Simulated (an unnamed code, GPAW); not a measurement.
## VAgS3 (model structure): what the settings do to the optical spectrum

Aim: to see which settings the spectrum of VAgS3 (model structure) depends on. The cell was made here by substitution or stacking, whether or not such a phase is known. It was built so: All Nb replaced by V and O replaced by S in the Pm-3m structure of NbAgO3. The cell is first relaxed with the unnamed code.

Method: DFT, RPBE, plane-wave PAW (GPAW data sets), scalar-relativistic, RPA, optical limit, in GPAW 26.7.0.

Report form: the programs' logs are mostly left out.

## Step 1: The structure

It takes space group Pm-3m (No. 221, cubic). The conventional cell has a = 4.781 Å, b = 4.781 Å, c = 4.781 Å, α = 90.00°, β = 90.00°, γ = 90.00°. Nearest to Ag lie 12 S at 3.38 Å. Nearest to V lie 6 S at 2.39 Å. S has 2 V at 2.39 Å nearest. All Nb replaced by V and O replaced by S in the Pm-3m structure of NbAgO3. Farther neighbours and most contacts between anions are not listed.

## Step 2: Relaxation

The structure was built or cut out here, so it is relaxed before any spectrum is computed.

This step: DFT, RPBE, plane-wave PAW, default files, scalar-relativistic, relaxation (unnamed code).

Input file input.yaml:

```yaml
crystal:
  lattice:
    - [4.78116206, 0.0, 0.0]
    - [0.0, 4.78116206, 0.0]
    - [0.0, 0.0, 4.78116206]
  atoms:
    - { symbol: Ag, position: [0.5, 0.5, 0.5] }
    - { symbol: V, position: [0.0, 0.0, 0.0], spin: 2.0 }
    - { symbol: S, position: [0.0, 0.0, 0.5] }
    - { symbol: S, position: [0.0, 0.5, 0.0] }
    - { symbol: S, position: [0.5, 0.0, 0.0] }
magnetization:
  spin_polarized: true
kpoints:
  mp_grid: { grid: [5, 5, 5] }
scf:
  occupations: { method: fermi_dirac, width: 0.05 }
hamiltonian:
  xc: rpbe
output:
  forces: true
  stress: true
relax:
  f_tol: 0.02
  max_steps: 50
  cell: {}
```

Command:

```
$ dft run input.yaml --threads 1 --pin off --max-ram 4096MiB --backend cpu --events-out ev --progress --plain --runs-dir out
```

Wall time 25 s (1 thread of Arm Neoverse V1, shared host); peak memory 0.42 GiB.

The steps of the relaxation:

```
step  energy less that of the first step (eV)  largest force component (eV/Å)  pressure (GPa)  volume (Å³)
   1                                   0.0000                          0.0000           -4.56       109.30
   2                                  -0.1185                          0.0000           -1.34       103.12
   3                                  -0.1275                          0.0000            0.22       100.75
   4                                  -0.1277                          0.0000           -0.01       101.07
  5*                                  -0.1259                          0.0000            0.00       101.07
```

Relaxation steps marked * repeat the geometry before them on a plane-wave basis chosen anew for their cell, so energy and pressure can jump there.

The run keeps the 48 symmetry operations that it works with, so distortions that break them were not tested.

```
conventional cell, symmetrised  before  after  change
                         a (Å)   4.781  4.658  -2.6 %
                         b (Å)   4.781  4.658  -2.6 %
                         c (Å)   4.781  4.658  -2.6 %
              volume (Å³/atom)   21.86  20.21  -7.5 %
```

Final coordinates:

```
Ag V S
1.0
     4.65815    0.00000    0.00000
     0.00000    4.65815    0.00000
     0.00000    0.00000    4.65815
Ag V S
1 1 3
Direct
  0.50000 0.50000 0.50000
  0.00000 0.00000 0.00000
  0.00000 0.00000 0.50000
  0.00000 0.50000 0.00000
  0.50000 0.00000 0.00000
```

The relaxation ends with a pressure of 0.00 GPa.

## Step 3: Ground state

The self-consistent density comes first; it also tells whether there is a gap, which decides the occupations and the need for a Drude term.

This step: DFT, RPBE, plane-wave PAW (GPAW data sets), scalar-relativistic, ground state (GPAW 26.7.0).

Input file gs.py:

```python
from ase import Atoms
from ase.dft.bandgap import bandgap
from gpaw import GPAW, PW, FermiDirac

atoms = Atoms(['Ag', 'V', 'S', 'S', 'S'],
              cell=[[4.658153105700, 0.000000000000, 0.000000000000],
                    [0.000000000000, 4.658153105700, 0.000000000000],
                    [0.000000000000, 0.000000000000, 4.658153105700]],
              scaled_positions=[[0.500000000000, 0.500000000000, 0.500000000000],
                                [0.000000000000, 1.000000000000, 1.000000000000],
                                [1.000000000000, 1.000000000000, 0.500000000000],
                                [1.000000000000, 0.500000000000, 0.000000000000],
                                [0.500000000000, 0.000000000000, 0.000000000000]],
              pbc=[True, True, True])
atoms.set_initial_magnetic_moments([0.0, 2.0, 0.0, 0.0, 0.0])
atoms.calc = GPAW(mode=PW(450), xc='RPBE', kpts={'size': (5, 5, 5), 'gamma': True},
                  occupations=FermiDirac(0.05), maxiter=150, txt='gs.txt')
print('energy (eV)', atoms.get_potential_energy())
print('Fermi level (eV)', atoms.calc.get_fermi_level())
print('valence electrons', atoms.calc.get_number_of_electrons())
print('gap (eV)', bandgap(atoms.calc, output=None)[0])
print('direct gap (eV)', bandgap(atoms.calc, direct=True, output=None)[0])
print('moments', atoms.get_magnetic_moments().round(3).tolist())
atoms.calc.write('gs.gpw')
```

Command:

```
$ OMP_NUM_THREADS=1 python gs.py
```

This step gave:

| Quantity | Value |
| --- | --- |
| energy | -21.97 eV |
| Fermi energy | 5.414 eV |
| electrons | 48 |
| site moments | -0.01, 0.468, -0.141, -0.141, -0.141 μB |

There are states at the Fermi level within the smearing, so the occupations stay smeared and the carriers get a Drude term.

## Step 4: Bands for the response

At the fixed density, many empty bands are solved on the mesh of the response, since the spectrum sums over them.

This step: DFT, RPBE, plane-wave PAW (GPAW data sets), scalar-relativistic, bands at fixed density (GPAW 26.7.0).

Input file nscf.py:

```python
from ase.dft.bandgap import bandgap
from gpaw import GPAW, FermiDirac

calc = GPAW('gs.gpw').fixed_density(kpts={'size': (8, 8, 8), 'gamma': True}, nbands=64, convergence={'bands': 58},
                                    occupations=FermiDirac(0.05), txt='nscf.txt')
print('gap (eV)', bandgap(calc, output=None)[0])
print('direct gap (eV)', bandgap(calc, direct=True, output=None)[0])
print('top band over the Fermi level (eV)', min(calc.get_eigenvalues(kpt=k)[57] for k in range(len(calc.get_ibz_k_points()))) - calc.get_fermi_level())
calc.write('full.gpw', mode='all')
```

Command:

```
$ OMP_NUM_THREADS=1 python nscf.py
```

## Step 5: Dielectric function, RPA

Local fields let the induced charge screen the field inside the cell, which as a rule lowers ε, most along directions where the density is uneven.

This step: DFT, RPBE, plane-wave PAW (GPAW data sets), scalar-relativistic, RPA, optical limit (GPAW 26.7.0).

Input file df.py:

```python
from gpaw.response.df import DielectricFunction

df = DielectricFunction('full.gpw', frequencies={'type': 'nonlinear', 'domega0': 0.03, 'omega2': 8},
                        ecut=80,
                        eta=0.1,
                        nbands=58,
                        rate=0.2,
                        txt='df.txt')
for direction in ['x']:
    df.get_dielectric_function(xc='RPA', direction=direction, filename=f'df_{direction}.csv')
```

Command:

```
$ OMP_NUM_THREADS=1 python df.py
```

The Im ε, E ∥ x has structure finer than the step of the table below, so its rows give means over 1 eV, whole bins alone (the curve runs from 0.619 to 19.9 eV). Peaks (eV: height): 2.8: 5.58, 3.9: 5.25, 4.9: 5.65, 8.2: 4.48.

Sum at mesh points, not converged in k. Table of Im ε, E ∥ x by photon energy; means over each step:

```
photon energy (eV)  Im ε, E ∥ x
                 2         8.03
                 3         4.77
                 4         4.55
                 5         4.98
                 6         3.45
                 7         3.25
                 8         3.70
                 9         2.75
                10         2.35
                11         1.52
                12         1.64
                13         1.41
                14         1.24
                15         1.11
                16         1.03
                17        0.884
                18        0.935
                19        0.716
```

## Step 6: Tetrahedron sum

Tetrahedron integration interpolates energies linearly between mesh points.

df.py, as its differences from that of step 5:

```diff
@@ -6,2 +6,3 @@
                         nbands=58,
+                        integrationmode='tetrahedron integration',
                         rate=0.2,
```

Command:

```
$ OMP_NUM_THREADS=1 python df.py
```

The tetrahedron sum gives smoother curves; where it departs from the point sum, at least one of the two isn't converged on this mesh.

The Im ε has structure finer than the step of the table below, so its rows give means over 1 eV, whole bins alone (the curve runs from 0.619 to 19.9 eV). Peaks (eV: height): base run 2.8: 5.58, 3.9: 5.25, 4.9: 5.65, 8.2: 4.48; tetrahedron sum 4.1: 5.15, 8.1: 4.00.

The runs together. Table of Im ε by photon energy; means over each step:

```
photon energy (eV)  base run  tetrahedron sum
                 2      8.03             8.97
                 3      4.77             5.04
                 4      4.55             4.70
                 5      4.98             4.70
                 6      3.45             3.57
                 7      3.25             3.35
                 8      3.70             3.58
                 9      2.75             2.84
                10      2.35             2.36
                11      1.52             1.63
                12      1.64             1.59
                13      1.41             1.41
                14      1.24             1.27
                15      1.11             1.11
                16      1.03             1.02
                17     0.884            0.909
                18     0.935            0.929
                19     0.716            0.697
```

## Step 7: Coarser mesh, 4×4×4

The spectrum is a sum over the zone, so the mesh is the first thing to converge.

This step: DFT, RPBE, plane-wave PAW (GPAW data sets), scalar-relativistic, bands at fixed density (GPAW 26.7.0).

nscf.py, as its differences from that of step 4:

```diff
@@ -3,3 +3,3 @@
 
-calc = GPAW('gs.gpw').fixed_density(kpts={'size': (8, 8, 8), 'gamma': True}, nbands=64, convergence={'bands': 58},
+calc = GPAW('gs.gpw').fixed_density(kpts={'size': (4, 4, 4), 'gamma': True}, nbands=64, convergence={'bands': 58},
                                     occupations=FermiDirac(0.05), txt='nscf.txt')
```

Command:

```
$ OMP_NUM_THREADS=1 python nscf.py
```

## Step 8: Dielectric function on the coarser mesh, 4×4×4

This step: DFT, RPBE, plane-wave PAW (GPAW data sets), scalar-relativistic, RPA, optical limit (GPAW 26.7.0).

df.py, as its differences from that of step 6:

```diff
@@ -6,3 +6,2 @@
                         nbands=58,
-                        integrationmode='tetrahedron integration',
                         rate=0.2,
```

Command:

```
$ OMP_NUM_THREADS=1 python df.py
```

The sum runs over mesh points 0.34 Å⁻¹ apart with no interpolation, so peaks are partly noise of the mesh, and the Drude plasma energy, a sum over the Fermi surface, isn't converged.

The Im ε has structure finer than the step of the table below, so its rows give means over 1 eV, whole bins alone (the curve runs from 0.619 to 19.9 eV). Peaks (eV: height): base run 2.8: 5.58, 3.9: 5.25, 4.9: 5.65, 8.2: 4.48; dielectric function on the coarser mesh, 4×4×4 0.7: 77.3.

The runs together. Table of Im ε by photon energy; means over each step:

```
photon energy (eV)  base run  dielectric function on the coarser mesh, 4×4×4
                 2      8.03                                            6.67
                 3      4.77                                            6.13
                 4      4.55                                            5.35
                 5      4.98                                            4.97
                 6      3.45                                            2.52
                 7      3.25                                            3.86
                 8      3.70                                            3.36
                 9      2.75                                            2.78
                10      2.35                                            2.39
                11      1.52                                            1.55
                12      1.64                                            1.63
                13      1.41                                            1.47
                14      1.24                                            1.21
                15      1.11                                            1.07
                16      1.03                                            1.10
                17     0.884                                           0.919
                18     0.935                                           0.827
                19     0.716                                           0.720
```

## Step 9: Outcome

In words: The carriers' damping of 0.2 eV is typed, not computed; it shapes the response at the lowest energies. The magnetic state comes from one start and need not be the lowest. In this version of GPAW the matrix elements of the optical limit are incomplete, which can lower ε − 1 by up to a tenth where first-row anions or d states rule, and shift it by more in d metals. GPAW's carrier term has the form −ωp²/(ω + i·rate)², which damps like twice the rate and fails at low energy, so the curves leave the lowest energies out. In the base run the sum runs over mesh points 0.17 Å⁻¹ apart with no interpolation, so peaks are partly noise of the mesh, and the Drude plasma energy, a sum over the Fermi surface, isn't converged.

[Machine, clock and banner lines and Python warnings are left out of the logs.]

[Logs are printed without paths, hosts, clocks, repeated set-up lines and the standing remarks that a program may print on its own settings, such as how far it seeks lower states.]

[Hosts, paths, dates, database ids (printed as entryN), source tags and the programs' standing remarks are cut or masked in the printed files.]
